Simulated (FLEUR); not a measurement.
# Collinear magnetic orders of HoAs with FLEUR

Does HoAs prefer parallel or opposed moments?

Program: FLEUR MaX-R8.1. Level of theory: PBE with U = 6.7 eV, J = 0.7 eV on Ho f; all-electron FLAPW, Dirac cores, scalar-relativistic bands. Results are calculated unless marked as measured.

Most raw output is cut from this account.

## 1. The starting structure

It takes space group Fm-3m (No. 225, cubic). Conventional cell: a = 5.769 Å, b = 5.769 Å, c = 5.769 Å, α = 90.00°, β = 90.00°, γ = 90.00°. Nearest to Ho lie 6 As at 2.88 Å. As has 6 Ho at 2.88 Å nearest. Farther neighbours are not listed.

As a file:

```xyz
2
Lattice="0.0000 2.8845 2.8845 2.8845 0.0000 2.8845 2.8845 2.8845 0.0000" Properties=species:S:1:pos:R:3 pbc="T T T"
Ho    2.8845    2.8845    2.8845
As    0.0000    0.0000    0.0000
```

## 2. Order 1, typed as ferro +

The parallel start comes first: it shows whether parallel moments hold. A Hubbard U acts on the open shell, since semilocal functionals spread its electrons too much.

The file n_mmp_mat seeds the f occupations with whole cubic orbitals by Hund's first rule, so that the U acts from the first pass. inpgen writes inp.xml from crystal.txt; cutoffs, mixing, functional, smearing and local orbitals are then set in the file. The k list default-1 (kpts.xml, not shown) is a Γ-centred 8×8×8 mesh; where the ranks do not divide the number of points, some are split in two of half the weight.

The input, inp.xml:

```
<?xml version="1.0" encoding="UTF-8" standalone="no"?>
<fleurInput fleurInputVersion="0.39">
   <comment>
      HoAs
   </comment>
   <calculationSetup>
      <cutoffs Kmax="3.6" Gmax="10.8" GmaxXC="10.8" numbands="0"/>
      <scfLoop itmax="130" minDistance="0.0001" maxIterBroyd="15" imix="Anderson" alpha="0.05" precondParam="0.0" spinf="2.0" sdNocoIR="T"/>
      <coreElectrons ctail="T" frcor="F" kcrel="0" coretail_lmax="0"/>
      <xcFunctional name="pbe" relativisticCorrections="F"/>
      <magnetism jspins="2"/>
      <soc l_soc="F" theta="0.0" phi="0.0" spav="F"/>
      <expertModes spex="0" secvar="F"/>
      <geometryOptimization l_f="F" forcealpha="1.0" forcemix="BFGS" epsdisp="0.00001" epsforce="0.00001"/>
      <ldaU l_linMix="F" mixParam="0.05" spinf="1.0"/>
   </calculationSetup>
   <cell>
      <bzIntegration valenceElectrons="36.0" mode="hist" fermiSmearingEnergy="0.00183747">
         <kPointListSelection listName="default-1"/>
         <xi:include xmlns:xi="http://www.w3.org/2001/XInclude" href="kpts.xml"> </xi:include>
      </bzIntegration>
      <xi:include xmlns:xi="http://www.w3.org/2001/XInclude" href="sym.xml"> </xi:include>
      <bulkLattice scale="1.0">
         <bravaisMatrix>
            <row-1>    0.0000000000000000     5.4509150064086995     5.4509150064086995</row-1>
            <row-2>    5.4509150064086995     0.0000000000000000     5.4509150064086995</row-2>
            <row-3>    5.4509150064086995     5.4509150064086995     0.0000000000000000</row-3>
         </bravaisMatrix>
      </bulkLattice>
   </cell>
   <atomSpecies>
      <species name="Holmium (H4.001" element="Ho" atomicNumber="67">
         <mtSphere radius="2.66" gridPoints="879" logIncrement="0.015"/>
         <atomicCutoffs lmax="10" lnonsphr="8"/>
         <electronConfig flipSpins="F">
            <coreConfig>(1s1/2) (2s1/2) (2p1/2) (2p3/2) (3s1/2) (3p1/2) (3p3/2) (4s1/2) (3d3/2) (3d5/2) (4p1/2) (4p3/2) (4d3/2) (4d5/2)</coreConfig>
            <valenceConfig>(5s1/2) (5p1/2) (5p3/2) (6s1/2) (4f5/2) (4f7/2)</valenceConfig>
            <stateOccupation state="(4f5/2)" spinUp="3.0" spinDown="1.7142857142857"/>
            <stateOccupation state="(4f7/2)" spinUp="4.0" spinDown="2.2857142857143"/>
         </electronConfig>
         <energyParameters s="6" p="6" d="5" f="4"/>
         <ldaU l="3" U="6.7" J="0.7" l_amf="F"/>
         <lo type="SCLO" l="0" n="5" eDeriv="0"/>
         <lo type="SCLO" l="1" n="5" eDeriv="0"/>
      </species>
      <species name="Arsenic (As)" element="As" atomicNumber="33">
         <mtSphere radius="2.66" gridPoints="879" logIncrement="0.014"/>
         <atomicCutoffs lmax="10" lnonsphr="8"/>
         <electronConfig flipSpins="F">
            <coreConfig>(1s1/2) (2s1/2) (2p1/2) (2p3/2) (3s1/2) (3p1/2) (3p3/2)</coreConfig>
            <valenceConfig>(4s1/2) (3d3/2) (3d5/2) (4p1/2) (4p3/2)</valenceConfig>
            <stateOccupation state="(4p1/2)" spinUp="0.500000" spinDown="0.500000"/>
            <stateOccupation state="(4p3/2)" spinUp="1.000000" spinDown="1.000000"/>
         </electronConfig>
         <energyParameters s="4" p="4" d="3" f="4"/>
      </species>
   </atomSpecies>
   <atomGroups>
      <atomGroup species="Holmium (H4.001">
         <relPos label="                   1">1.000/2.000 1.000/2.000 1.000/2.000</relPos>
         <force calculate="T" relaxXYZ="TTT"/>
      </atomGroup>
      <atomGroup species="Arsenic (As)">
         <relPos label="                   2">.0000000000 .0000000000 .0000000000</relPos>
         <force calculate="T" relaxXYZ="TTT"/>
      </atomGroup>
   </atomGroups>
   <output dos="F" band="F" slice="F">
      <bandDOS minEnergy="-.5*Htr" maxEnergy="0.5*Htr" sigma="0.015" storeEVData="T"/>
      <plotting iplot="0" polar="F">
         <plot TwoD="T" vec1="  1.0  0.0  0.0" vec2="  0.0  1.0  0.0" vec3="  0.0  0.0  1.0" zero="  0.0  0.0  0.0" file="plot"/>
      </plotting>
      <moessbauerParams electricFieldGradient="F" isomerShift="F" coreHyperfine="F" valenceHyperfine="F"/>
   </output>
</fleurInput>
```

The input, crystal.txt:

```
HoAs
&input film=F cartesian=F /
0.00000000000  2.88450000000  2.88450000000
2.88450000000  0.00000000000  2.88450000000
2.88450000000  2.88450000000  0.00000000000
1.8897261246
1.0 1.0 1.0

2
67 0.50000000000  0.50000000000  0.50000000000 : 4.001
33 0.00000000000  0.00000000000  0.00000000000

&kpt div1=8 div2=8 div3=8 gamma=T /
```

Run with:

```
> OMP_NUM_THREADS=1 inpgen -f crystal.txt > inpgen.log  # inp.xml is then edited as shown
> OMP_NUM_THREADS=1 mpirun -n 4 fleur_MPI > fleur.log
```

It took 24 s on 4 MPI ranks of AMD EPYC 7R43, shared host; peak memory 0.27 GiB.

Numbers from this step:

```yaml
free_energy: -405171.3567 eV
program_s_band_gap_on_this_mesh_in_a_metal_only_a_level_spacing: 0.08562 eV
magnetization: 4.003 μB
final_state: ferromagnetic
largest_moment: 4.009 μB
```

After 26 cycles the largest moment stands at 4.01 μB.

## 3. Start 2: antiferro q=(0,1/2,1/2) +-

Another pattern of signs weighs the neighbour shells otherwise.

This order needs a doubled cell of 4 atoms. The mesh is halved along the doubled vector, so that both cells sample the same points. The k list default-1 (kpts.xml, not shown) is a Γ-centred 8×4×8 mesh.

inp.xml, as its differences from that of step 2:

```diff
@@ -17,3 +17,3 @@
    <cell>
-      <bzIntegration valenceElectrons="36.0" mode="hist" fermiSmearingEnergy="0.00183747">
+      <bzIntegration valenceElectrons="72.0" mode="hist" fermiSmearingEnergy="0.00183747">
          <kPointListSelection listName="default-1"/>
@@ -25,4 +25,4 @@
             <row-1>    0.0000000000000000     5.4509150064086995     5.4509150064086995</row-1>
-            <row-2>    5.4509150064086995     0.0000000000000000     5.4509150064086995</row-2>
-            <row-3>    5.4509150064086995     5.4509150064086995     0.0000000000000000</row-3>
+            <row-2>   10.9018300128173991     0.0000000000000000    10.9018300128173991</row-2>
+            <row-3>   10.9018300128173991     5.4509150064086995     5.4509150064086995</row-3>
          </bravaisMatrix>
@@ -39,2 +39,16 @@
             <stateOccupation state="(4f7/2)" spinUp="4.0" spinDown="2.2857142857143"/>
+         </electronConfig>
+         <energyParameters s="6" p="6" d="5" f="4"/>
+         <ldaU l="3" U="6.7" J="0.7" l_amf="F"/>
+         <lo type="SCLO" l="0" n="5" eDeriv="0"/>
+         <lo type="SCLO" l="1" n="5" eDeriv="0"/>
+      </species>
+      <species name="Holmium (H-4.001" element="Ho" atomicNumber="67">
+         <mtSphere radius="2.66" gridPoints="879" logIncrement="0.015"/>
+         <atomicCutoffs lmax="10" lnonsphr="8"/>
+         <electronConfig flipSpins="F">
+            <coreConfig>(1s1/2) (2s1/2) (2p1/2) (2p3/2) (3s1/2) (3p1/2) (3p3/2) (4s1/2) (3d3/2) (3d5/2) (4p1/2) (4p3/2) (4d3/2) (4d5/2)</coreConfig>
+            <valenceConfig>(5s1/2) (5p1/2) (5p3/2) (6s1/2) (4f5/2) (4f7/2)</valenceConfig>
+            <stateOccupation state="(4f5/2)" spinUp="1.7142857142857" spinDown="3.0"/>
+            <stateOccupation state="(4f7/2)" spinUp="2.2857142857143" spinDown="4.0"/>
          </electronConfig>
@@ -59,3 +73,7 @@
       <atomGroup species="Holmium (H4.001">
-         <relPos label="                   1">1.000/2.000 1.000/2.000 1.000/2.000</relPos>
+         <relPos label="                   1">1.000/2.000 .0000000000 1.000/2.000</relPos>
+         <force calculate="T" relaxXYZ="TTT"/>
+      </atomGroup>
+      <atomGroup species="Holmium (H-4.001">
+         <relPos label="                   2">1.000/2.000 1.000/2.000 1.000/2.000</relPos>
          <force calculate="T" relaxXYZ="TTT"/>
@@ -63,3 +81,7 @@
       <atomGroup species="Arsenic (As)">
-         <relPos label="                   2">.0000000000 .0000000000 .0000000000</relPos>
+         <relPos label="                   3">.0000000000 .0000000000 .0000000000</relPos>
+         <force calculate="T" relaxXYZ="TTT"/>
+      </atomGroup>
+      <atomGroup species="Arsenic (As)">
+         <relPos label="                   4">.0000000000 1.000/2.000 .0000000000</relPos>
          <force calculate="T" relaxXYZ="TTT"/>
```

The input, crystal.txt:

```
HoAs
&input film=F cartesian=F /
0.00000000000  2.88450000000  2.88450000000
5.76900000000  0.00000000000  5.76900000000
5.76900000000  2.88450000000  2.88450000000
1.8897261246
1.0 1.0 1.0

4
67 0.50000000000  0.00000000000  0.50000000000 : 4.001
67 0.50000000000  0.50000000000  0.50000000000 : -4.001
33 0.00000000000  0.00000000000  0.00000000000
33 0.00000000000  0.50000000000  0.00000000000

&kpt div1=8 div2=4 div3=8 gamma=T /
```

It took 3.1 min on 4 MPI ranks; peak memory 0.55 GiB.

Spin moment in the muffin-tin sphere by atom:

```csv
atom,spin moment in the muffin-tin sphere (μB)
Ho1,4.01
Ho2,-4.01
As3,0.01
As4,-0.01
```

This step gave:

| Property | Result |
| --- | --- |
| free energy | -810342.7136 eV |
| program's band gap on this mesh (in a metal only a level spacing) | 0.2021 eV |
| magnetization | 0 μB |
| final state | antiferromagnetic |

It lies level with the first start, and its largest moment is 4.01 μB against 4.01 μB.

## 4. Run 3 (antiferro q=(0,0,1/2) +-)

An opposed order shows whether neighbours prefer unlike signs.

This order needs a doubled cell of 4 atoms. The mesh is halved along the doubled vector, so that both cells sample the same points. The k list default-1 (kpts.xml, not shown) is a Γ-centred 8×8×4 mesh.

inp.xml, as its differences from that of step 3:

```diff
@@ -25,4 +25,4 @@
             <row-1>    0.0000000000000000     5.4509150064086995     5.4509150064086995</row-1>
-            <row-2>   10.9018300128173991     0.0000000000000000    10.9018300128173991</row-2>
-            <row-3>   10.9018300128173991     5.4509150064086995     5.4509150064086995</row-3>
+            <row-2>    5.4509150064086995     0.0000000000000000     5.4509150064086995</row-2>
+            <row-3>   10.9018300128173991    10.9018300128173991     0.0000000000000000</row-3>
          </bravaisMatrix>
@@ -73,3 +73,3 @@
       <atomGroup species="Holmium (H4.001">
-         <relPos label="                   1">1.000/2.000 .0000000000 1.000/2.000</relPos>
+         <relPos label="                   1">1.000/2.000 1.000/2.000 .0000000000</relPos>
          <force calculate="T" relaxXYZ="TTT"/>
@@ -81,7 +81,4 @@
       <atomGroup species="Arsenic (As)">
-         <relPos label="                   3">.0000000000 .0000000000 .0000000000</relPos>
-         <force calculate="T" relaxXYZ="TTT"/>
-      </atomGroup>
-      <atomGroup species="Arsenic (As)">
-         <relPos label="                   4">.0000000000 1.000/2.000 .0000000000</relPos>
+         <relPos label="                   3">.0000000000 .0000000000 -1.000/4.000</relPos>
+         <relPos label="                   4">.0000000000 .0000000000 1.000/4.000</relPos>
          <force calculate="T" relaxXYZ="TTT"/>
```

The input, crystal.txt:

```
HoAs
&input film=F cartesian=F /
0.00000000000  2.88450000000  2.88450000000
2.88450000000  0.00000000000  2.88450000000
5.76900000000  5.76900000000  0.00000000000
1.8897261246
1.0 1.0 1.0

4
67 0.50000000000  0.50000000000  0.25000000000 : 4.001
67 0.50000000000  0.50000000000  0.75000000000 : -4.001
33 0.00000000000  0.00000000000  0.00000000000
33 0.00000000000  0.00000000000  0.50000000000

&kpt div1=8 div2=8 div3=4 gamma=T /
```

Elapsed: 3.2 min, on 4 MPI ranks; peak memory 0.56 GiB; 13 min of CPU time.

Spin moment in the muffin-tin sphere by atom:

```
atom  spin moment in the muffin-tin sphere (μB)
 Ho1                                       4.02
 Ho2                                      -4.02
 As3                                       0.00
 As4                                       0.00
```

Numbers from this step:

| Property | Result |
| --- | --- |
| free energy | -810342.7155 eV |
| program's band gap on this mesh (in a metal only a level spacing) | 0.1987 eV |
| magnetization | 0 μB |
| final state | antiferromagnetic |

It lies 1.00 meV a seeded atom under the first start, and its largest moment is 4.02 μB against 4.01 μB.

## 5. The states side by side

Free energies are divided by the number of seeded atoms, so that cells of unlike size compare. Wavevectors q in the names are fractions of the primitive cell's reciprocal vectors.

Orders:

```csv
start,final state,typed order kept,energy over the lowest (meV a seeded atom),largest sphere moment (μB),net moment (μB a primitive cell),mesh matched,CPU time (s)
ferro +,ferromagnetic,yes,1.001,4.009,4.003,yes,94.43
"antiferro q=(0,1/2,1/2) +-",antiferromagnetic,yes,0.952,4.008,0,yes,737
"antiferro q=(0,0,1/2) +-",antiferromagnetic,yes,0,4.016,0,yes,759
```

## 6. Spin–orbit coupling, moments along [001]

Spin–orbit coupling ties the spins to the lattice and lets orbital moments form.

A new self-consistent run of the start antiferro q=(0,0,1/2) +-, with the moments along z. Here n_mmp_mat seeds f states of whole m by Hund's three rules.

inp.xml, as its differences from that of step 2:

```diff
@@ -6,3 +6,3 @@
    <calculationSetup>
-      <cutoffs Kmax="3.6" Gmax="10.8" GmaxXC="10.8" numbands="0"/>
+      <cutoffs Kmax="3.6" Gmax="10.8" GmaxXC="10.8" numbands="152"/>
       <scfLoop itmax="130" minDistance="0.0001" maxIterBroyd="15" imix="Anderson" alpha="0.05" precondParam="0.0" spinf="2.0" sdNocoIR="T"/>
@@ -11,3 +11,3 @@
       <magnetism jspins="2"/>
-      <soc l_soc="F" theta="0.0" phi="0.0" spav="F"/>
+      <soc l_soc="T" theta="0.0" phi="0.0" spav="F"/>
       <expertModes spex="0" secvar="F"/>
@@ -17,3 +17,3 @@
    <cell>
-      <bzIntegration valenceElectrons="36.0" mode="hist" fermiSmearingEnergy="0.00183747">
+      <bzIntegration valenceElectrons="72.0" mode="hist" fermiSmearingEnergy="0.00183747">
          <kPointListSelection listName="default-1"/>
@@ -26,3 +26,3 @@
             <row-2>    5.4509150064086995     0.0000000000000000     5.4509150064086995</row-2>
-            <row-3>    5.4509150064086995     5.4509150064086995     0.0000000000000000</row-3>
+            <row-3>   10.9018300128173991    10.9018300128173991     0.0000000000000000</row-3>
          </bravaisMatrix>
@@ -39,2 +39,16 @@
             <stateOccupation state="(4f7/2)" spinUp="4.0" spinDown="2.2857142857143"/>
+         </electronConfig>
+         <energyParameters s="6" p="6" d="5" f="4"/>
+         <ldaU l="3" U="6.7" J="0.7" l_amf="F"/>
+         <lo type="SCLO" l="0" n="5" eDeriv="0"/>
+         <lo type="SCLO" l="1" n="5" eDeriv="0"/>
+      </species>
+      <species name="Holmium (H-4.001" element="Ho" atomicNumber="67">
+         <mtSphere radius="2.66" gridPoints="879" logIncrement="0.015"/>
+         <atomicCutoffs lmax="10" lnonsphr="8"/>
+         <electronConfig flipSpins="F">
+            <coreConfig>(1s1/2) (2s1/2) (2p1/2) (2p3/2) (3s1/2) (3p1/2) (3p3/2) (4s1/2) (3d3/2) (3d5/2) (4p1/2) (4p3/2) (4d3/2) (4d5/2)</coreConfig>
+            <valenceConfig>(5s1/2) (5p1/2) (5p3/2) (6s1/2) (4f5/2) (4f7/2)</valenceConfig>
+            <stateOccupation state="(4f5/2)" spinUp="1.7142857142857" spinDown="3.0"/>
+            <stateOccupation state="(4f7/2)" spinUp="2.2857142857143" spinDown="4.0"/>
          </electronConfig>
@@ -59,3 +73,7 @@
       <atomGroup species="Holmium (H4.001">
-         <relPos label="                   1">1.000/2.000 1.000/2.000 1.000/2.000</relPos>
+         <relPos label="                   1">1.000/2.000 1.000/2.000 .0000000000</relPos>
+         <force calculate="T" relaxXYZ="TTT"/>
+      </atomGroup>
+      <atomGroup species="Holmium (H-4.001">
+         <relPos label="                   2">1.000/2.000 1.000/2.000 1.000/2.000</relPos>
          <force calculate="T" relaxXYZ="TTT"/>
@@ -63,3 +81,4 @@
       <atomGroup species="Arsenic (As)">
-         <relPos label="                   2">.0000000000 .0000000000 .0000000000</relPos>
+         <relPos label="                   3">.0000000000 .0000000000 -1.000/4.000</relPos>
+         <relPos label="                   4">.0000000000 .0000000000 1.000/4.000</relPos>
          <force calculate="T" relaxXYZ="TTT"/>
```

The input, crystal.txt:

```
HoAs
&input film=F cartesian=F /
0.00000000000  2.88450000000  2.88450000000
2.88450000000  0.00000000000  2.88450000000
5.76900000000  5.76900000000  0.00000000000
1.8897261246
1.0 1.0 1.0

4
67 0.50000000000  0.50000000000  0.25000000000 : 4.001
67 0.50000000000  0.50000000000  0.75000000000 : -4.001
33 0.00000000000  0.00000000000  0.00000000000
33 0.00000000000  0.00000000000  0.50000000000

&soc 0.0000000 0.0000000 /
&kpt div1=8 div2=8 div3=4 gamma=T /
```

It took 21 min on 4 MPI ranks; peak memory 1.4 GiB.

The run was cut off at its time limit.

After 31 cycles the density distance stands at 0.072 me/bohr³, above the threshold of 0.0001.

## 7. Outcome

| Property | Result |
| --- | --- |
| lowest state found | antiferromagnetic (typed antiferro q=(0,0,1/2) +-) |
| largest site spin moment | 4.02 μB |
| next finished state | antiferromagnetic, 0.952 meV a seeded atom higher |

**Reading.** The lowest state found is antiferromagnetic, reached from the start antiferro q=(0,0,1/2) +-, with moments up to 4.02 μB. The two lowest states lie so close that the mesh, the functional or spin–orbit coupling could swap them. The self-consistent run with spin–orbit coupling gave no result. Only 3 starts were tried; other patterns of signs, canted and longer-period orders were not. Open f shells have many stationary orbital fillings, so the state need not be the lowest, and spin-only moments miss the orbital part.

[Logs and program files are shortened in this print: banners, set-up blocks, solver, clock and traceback lines can be left out without a mark of their own.]

[Logs are printed without paths, hosts, clocks, repeated set-up lines and the standing remarks that a program may print on its own settings, such as how far it seeks lower states.]

[Hosts, paths, dates, database ids (printed as entryN), source tags and the programs' standing remarks are cut or masked in the printed files.]

[Where a cell is said to come from a database of computed structures, the database is the Materials Project.]
